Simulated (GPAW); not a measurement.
**Cost against accuracy in the optics of SiC (Moissanite)**

How far do the settings move the optical read-outs of SiC (Moissanite)?

Program: GPAW 26.7.0. Level of theory: DFT, LDA, plane-wave PAW (GPAW data sets), scalar-relativistic, RPA, optical limit. Results are calculated unless marked as measured.

This is a report of a sequence of runs, with most program output left out.

## 1. The structure

The structure is hexagonal, space group P6_3mc (No. 186). Conventional cell: a = 3.076 Å, b = 3.076 Å, c = 5.048 Å, α = 90.00°, β = 90.00°, γ = 120.00°. Nearest to Si lie 4 C at 1.87 to 1.94 Å. C has 4 Si at 1.87 to 1.94 Å nearest. Farther neighbours are not listed.

## 2. Ground state

First the ground state: is it a metal or has it a gap?

This step: DFT, LDA, plane-wave PAW (GPAW data sets), scalar-relativistic, ground state (GPAW 26.7.0).

File gs.py:

```python
from ase import Atoms
from ase.dft.bandgap import bandgap
from gpaw import GPAW, PW, FermiDirac

atoms = Atoms(['Si', 'Si', 'C', 'C'],
              cell=[[3.075999999976, 0.000000000000, 0.000000000000],
                    [-1.537999999988, 2.663894142020, 0.000000000000],
                    [0.000000000000, 0.000000000000, 5.048000000000]],
              scaled_positions=[[0.666666666667, 0.333333333333, 0.500000000000],
                                [0.333333333333, 0.666666666667, 0.000000000000],
                                [0.666666666667, 0.333333333333, 0.885000000000],
                                [0.333333333333, 0.666666666667, 0.385000000000]],
              pbc=[True, True, True])
atoms.calc = GPAW(mode=PW(400), xc='LDA', kpts={'size': (9, 9, 5), 'gamma': True},
                  occupations=FermiDirac(0.05), maxiter=150, txt='gs.txt')
print('energy (eV)', atoms.get_potential_energy())
print('Fermi level (eV)', atoms.calc.get_fermi_level())
print('valence electrons', atoms.calc.get_number_of_electrons())
print('gap (eV)', bandgap(atoms.calc, output=None)[0])
print('direct gap (eV)', bandgap(atoms.calc, direct=True, output=None)[0])
atoms.calc.write('gs.gpw')
```

Command:

```
> OMP_NUM_THREADS=1 python gs.py
```

Elapsed: 9.1 s, on 1 thread of Arm Neoverse V1, shared host; peak memory 0.14 GiB.

Read-outs, printed or worked out from the files:

- energy: -32.95 eV
- Fermi energy: 9.627 eV
- gap on the k-mesh: 2.195 eV
- direct gap on the mesh: 4.004 eV
- electrons: 16

There is a gap, 2.20 eV on this mesh (points off the mesh can give less), so no carriers' term is needed.

## 3. Bands for the response

At the fixed density, many empty bands are solved on the mesh of the response, since the spectrum sums over them.

This step: DFT, LDA, plane-wave PAW (GPAW data sets), scalar-relativistic, bands at fixed density (GPAW 26.7.0).

File nscf.py:

```python
from ase.dft.bandgap import bandgap
from gpaw import GPAW, FermiDirac

calc = GPAW('gs.gpw').fixed_density(kpts={'size': (12, 12, 6), 'gamma': True}, nbands=36, convergence={'bands': 30},
                                    occupations=FermiDirac(0.001), txt='nscf.txt')
print('gap (eV)', bandgap(calc, output=None)[0])
print('direct gap (eV)', bandgap(calc, direct=True, output=None)[0])
print('top band over the Fermi level (eV)', min(calc.get_eigenvalues(kpt=k)[29] for k in range(len(calc.get_ibz_k_points()))) - calc.get_fermi_level())
calc.write('full.gpw', mode='all')
```

Command:

```
> OMP_NUM_THREADS=1 python nscf.py
```

Wall time 57 s (1 thread); peak memory 0.19 GiB.

Numbers from this step:

```
direct gap on the mesh : 3.967 eV
```

## 4. Dielectric function, RPA

Transitions between filled and empty bands, summed over the zone, give the optical response, so mesh, band count and broadening shape it.

The induced potential is part of this response.

This step: DFT, LDA, plane-wave PAW (GPAW data sets), scalar-relativistic, RPA, optical limit (GPAW 26.7.0).

File df.py:

```python
from gpaw.response.df import DielectricFunction

df = DielectricFunction('full.gpw', frequencies={'type': 'nonlinear', 'domega0': 0.03, 'omega2': 8},
                        ecut=80,
                        eta=0.1,
                        nbands=30,
                        txt='df.txt')
for direction in ['x', 'z']:
    df.get_dielectric_function(xc='RPA', direction=direction, filename=f'df_{direction}.csv')
```

Command:

```
> OMP_NUM_THREADS=1 python df.py
```

Run time: 8.7 s. Hardware: 1 thread; peak memory 0.29 GiB.

This step gave:

| Quantity | Value |
| --- | --- |
| electronic dielectric constant ε∞, mean over x, y and z (by symmetry where fewer were run) | 6.828 |
| main peak of Im epsilon, first axis | 6.181 eV |

The Im ε has structure finer than the step of the table below, so its rows give means over 0.5 eV, whole bins alone (the curve runs from 0 to 24.5 eV). Peaks (eV: height): E ∥ x 6.18: 17.3, 7.27: 16.6; E ∥ z 5.03: 9.51, 6.33: 21.7, 7.55: 16.2.

Values under the direct gap are tails of Lorentzian lines. Im ε against photon energy; means over each step:

```csv
photon energy (eV),E ∥ x,E ∥ z
0.5,0.0106,0.0130
1.0,0.0219,0.0272
1.5,0.0348,0.0436
2.0,0.0505,0.0644
2.5,0.0712,0.0931
3.0,0.100,0.137
3.5,0.147,0.214
4.0,0.235,0.399
4.5,0.562,1.79
5.0,2.14,6.89
5.5,5.02,9.16
6.0,14.4,13.5
6.5,13.9,16.5
7.0,14.9,13.1
7.5,12.7,14.5
8.0,11.2,9.78
8.5,10.0,8.38
9.0,9.42,8.24
9.5,6.37,6.53
10.0,5.63,5.19
10.5,5.17,4.05
11.0,4.36,3.45
11.5,3.51,3.15
12.0,2.93,3.21
12.5,2.22,2.26
13.0,2.24,2.36
13.5,2.03,2.13
14.0,1.92,1.62
14.5,1.44,1.10
15.0,1.34,1.10
15.5,1.13,1.09
16.0,0.963,0.929
16.5,0.812,0.755
17.0,0.672,0.621
17.5,0.606,0.637
18.0,0.518,0.596
18.5,0.476,0.477
19.0,0.483,0.469
19.5,0.361,0.383
20.0,0.296,0.373
20.5,0.263,0.346
21.0,0.242,0.361
21.5,0.226,0.347
22.0,0.245,0.305
22.5,0.242,0.266
23.0,0.267,0.286
23.5,0.273,0.241
24.0,0.265,0.196
```

## 5. Scissors of 1 eV

The gap is opened by hand; the transitions move up and the static response falls.

df.py, as its differences from that of step 4:

```diff
@@ -6,4 +6,5 @@
                         nbands=30,
+                        eshift=1,
                         txt='df.txt')
-for direction in ['x', 'z']:
+for direction in ['x']:
     df.get_dielectric_function(xc='RPA', direction=direction, filename=f'df_{direction}.csv')
```

Command:

```
> OMP_NUM_THREADS=1 python df.py
```

Wall time 8.5 s (1 thread); peak memory 0.29 GiB.

This step gave:

| Quantity | Value |
| --- | --- |
| electronic dielectric constant ε∞ along x | 6.026 |
| main peak of Im epsilon, first axis | 7.179 eV |

The Im ε has structure finer than the step of the table below, so its rows give means over 1 eV, whole bins alone (the curve runs from 0 to 24.5 eV). Peaks (eV: height): base run 6.2: 17.3, 7.3: 16.6; scissors of 1 eV 7.2: 17.1, 8.3: 16.6.

The runs together. The Im ε by photon energy; means over each step:

```csv
photon energy (eV),base run,scissors of 1 eV
1,0.0221,0.0145
2,0.0511,0.0322
3,0.102,0.0586
4,0.257,0.108
5,2.17,0.262
6,12.4,2.17
7,14.4,12.4
8,10.9,14.5
9,8.81,11.0
10,5.58,8.85
11,4.43,5.60
12,2.86,4.45
13,2.23,2.88
14,1.82,2.25
15,1.31,1.83
16,0.962,1.32
17,0.685,0.972
18,0.527,0.690
19,0.458,0.532
20,0.296,0.463
21,0.242,0.299
22,0.241,0.244
23,0.262,0.243
24,0.260,0.264
```

ε∞ along x goes from 6.66 to 6.03 and the main peak goes from 6.18 to 7.18 eV, at about the same cost with the bands' step included (this step alone took 8.5 s, against 8.7 s). The two runs hold different numbers of directions, so their times don't compare closely.

## 6. Local-field cutoff, 20 eV

Local fields come from the short-wavelength part of the response; the cutoff sets how many plane waves describe it.

File df.py:

```python
from gpaw.response.df import DielectricFunction

df = DielectricFunction('full.gpw', frequencies={'type': 'nonlinear', 'domega0': 0.03, 'omega2': 8},
                        ecut=20,
                        eta=0.1,
                        nbands=30,
                        txt='df.txt')
for direction in ['z']:
    df.get_dielectric_function(xc='RPA', direction=direction, filename=f'df_{direction}.csv')
```

Command:

```
> OMP_NUM_THREADS=1 python df.py
```

The job ended after 6.4 s (1 thread; peak memory 0.2 GiB).

Read-outs, printed or worked out from the files:

| Quantity | Value |
| --- | --- |
| main peak of Im epsilon, E along z | 6.332 eV |
| electronic dielectric constant ε∞ along z | 7.685 |

The local-field cutoff is low, so local fields may not be converged.

The Im ε has structure finer than the step of the table below, so its rows give means over 1 eV, whole bins alone (the curve runs from 0 to 24.5 eV). Peaks (eV: height): base run 5.0: 9.51, 6.3: 21.7, 7.6: 16.2; local-field cutoff, 20 eV 5.0: 10.4, 6.3: 25.0, 7.5: 17.8.

The runs together. The Im ε by photon energy; means over each step:

```csv
photon energy (eV),base run,"local-field cutoff, 20 eV"
1,0.0274,0.0308
2,0.0654,0.0735
3,0.141,0.159
4,0.474,0.536
5,6.08,6.85
6,14.3,16.7
7,13.6,15.6
8,10.6,11.0
9,8.01,8.45
10,5.01,4.87
11,3.46,3.42
12,3.04,2.78
13,2.30,2.00
14,1.57,1.28
15,1.10,0.941
16,0.948,0.765
17,0.640,0.539
18,0.593,0.485
19,0.442,0.365
20,0.366,0.306
21,0.360,0.298
22,0.298,0.234
23,0.274,0.211
24,0.202,0.172
```

ε∞ along z goes from 7.16 to 7.68 and the main peak along z goes from 6.35 to 6.33 eV, at about the same cost with the bands' step included (this step alone took 6.4 s, against 8.7 s). The two runs hold different numbers of directions, so their times don't compare closely.

## 7. Broadening, 0.02 eV

The broadening is typed; it stands in for lifetimes and for the finite mesh, and it sets peak heights.

File df.py:

```python
from gpaw.response.df import DielectricFunction

df = DielectricFunction('full.gpw', frequencies={'type': 'nonlinear', 'domega0': 0.03, 'omega2': 8},
                        ecut=80,
                        eta=0.02,
                        nbands=30,
                        txt='df.txt')
for direction in ['x']:
    df.get_dielectric_function(xc='RPA', direction=direction, filename=f'df_{direction}.csv')
```

Command:

```
> OMP_NUM_THREADS=1 python df.py
```

Run time: 7.5 s. Hardware: 1 thread; peak memory 0.29 GiB.

This step gave:

| Quantity | Value |
| --- | --- |
| electronic dielectric constant ε∞ along x | 6.665 |

The sum runs over mesh points 0.21 Å⁻¹ apart with no interpolation, so peaks are partly noise of the mesh and static values carry its error.

The Im ε has structure finer than the step of the table below, so its rows give means over 0.5 eV, whole bins alone (the curve runs from 0 to 24.5 eV). Peaks (eV: height): base run 6.18: 17.3, 7.27: 16.6; broadening, 0.02 eV 5.92: 18.9, 6.18: 23.8, 6.55: 14.8, 6.76: 16.9, 7.27: 23.6, 8.21: 13.4, 9.09: 11.3.

The runs together. The Im ε by photon energy; means over each step:

```csv
photon energy (eV),base run,"broadening, 0.02 eV"
0.5,0.0106,0.00211
1.0,0.0219,0.00437
1.5,0.0348,0.00696
2.0,0.0505,0.0101
2.5,0.0712,0.0142
3.0,0.100,0.0201
3.5,0.147,0.0294
4.0,0.235,0.0473
4.5,0.562,0.197
5.0,2.14,1.80
5.5,5.02,4.18
6.0,14.4,16.6
6.5,13.9,13.9
7.0,14.9,15.5
7.5,12.7,13.0
8.0,11.2,11.6
8.5,10.0,10.1
9.0,9.42,9.97
9.5,6.37,5.87
10.0,5.63,5.58
10.5,5.17,5.30
11.0,4.36,4.29
11.5,3.51,3.55
12.0,2.93,2.89
12.5,2.22,2.07
13.0,2.24,2.21
13.5,2.03,2.02
14.0,1.92,1.95
14.5,1.44,1.36
15.0,1.34,1.33
15.5,1.13,1.09
16.0,0.963,0.945
16.5,0.812,0.789
17.0,0.672,0.642
17.5,0.606,0.588
18.0,0.518,0.492
18.5,0.476,0.453
19.0,0.483,0.489
19.5,0.361,0.341
20.0,0.296,0.280
20.5,0.263,0.244
21.0,0.242,0.227
21.5,0.226,0.209
22.0,0.245,0.240
22.5,0.242,0.231
23.0,0.267,0.263
23.5,0.273,0.269
24.0,0.265,0.265
```

ε∞ along x stays at 6.66, at about the same cost with the bands' step included (this step alone took 7.5 s, against 8.7 s). The two runs hold different numbers of directions, so their times don't compare closely.

## 8. The ladder

Missteps, static runs and runs along another axis are left out of this table.

Times include the step that made the bands; memory is that of the last step alone.

Times are for 1 thread of Arm Neoverse V1, shared host. Results by setting:

```csv
no.,run,electronic dielectric constant ε∞ along x,time,memory (GiB)
1,"dielectric function, RPA",6.664,66 s,0.29
2,scissors of 1 eV,6.026,66 s,0.29
3,"broadening, 0.02 eV (k not converged)",6.665,65 s,0.29
```

## 9. What came out

```
electronic dielectric constant ε∞, mean over x, y and z (by symmetry where fewer were run) (RPA) : 6.83
main peak of Im epsilon, first axis                                                              : 6.18 eV
```

In words: ε∞ moves most in “scissors of 1 eV, E ∥ x” (-10 %) and “local-field cutoff, 20 eV, E ∥ z” (+7 %). It changes by under 1 % in “broadening, 0.02 eV, E ∥ x”. On the mesh the gap is 2.20 eV and the least direct gap 3.97 eV, so on this mesh the band edges lie at different points. Across the runs of step 8 the electronic dielectric constant ε∞ along x runs from 6.03 (scissors of 1 eV) to 6.66 (broadening, 0.02 eV (k not converged)). Excitons and phonon-assisted transitions are missing; LDA gaps are as a rule too small, which pulls the onset down and ε∞ up. The sum runs over mesh points, so small or evenly spaced maxima can still be ripples of the mesh. The curves end at 25 eV, about where the summed bands run out.

[Machine, clock and banner lines and Python warnings are left out of the logs.]

[Logs are printed without paths, hosts, clocks, repeated set-up lines and the standing remarks that a program may print on its own settings, such as how far it seeks lower states.]

[Hosts, paths, dates, database ids (printed as entryN), source tags and the programs' standing remarks are cut or masked in the printed files.]
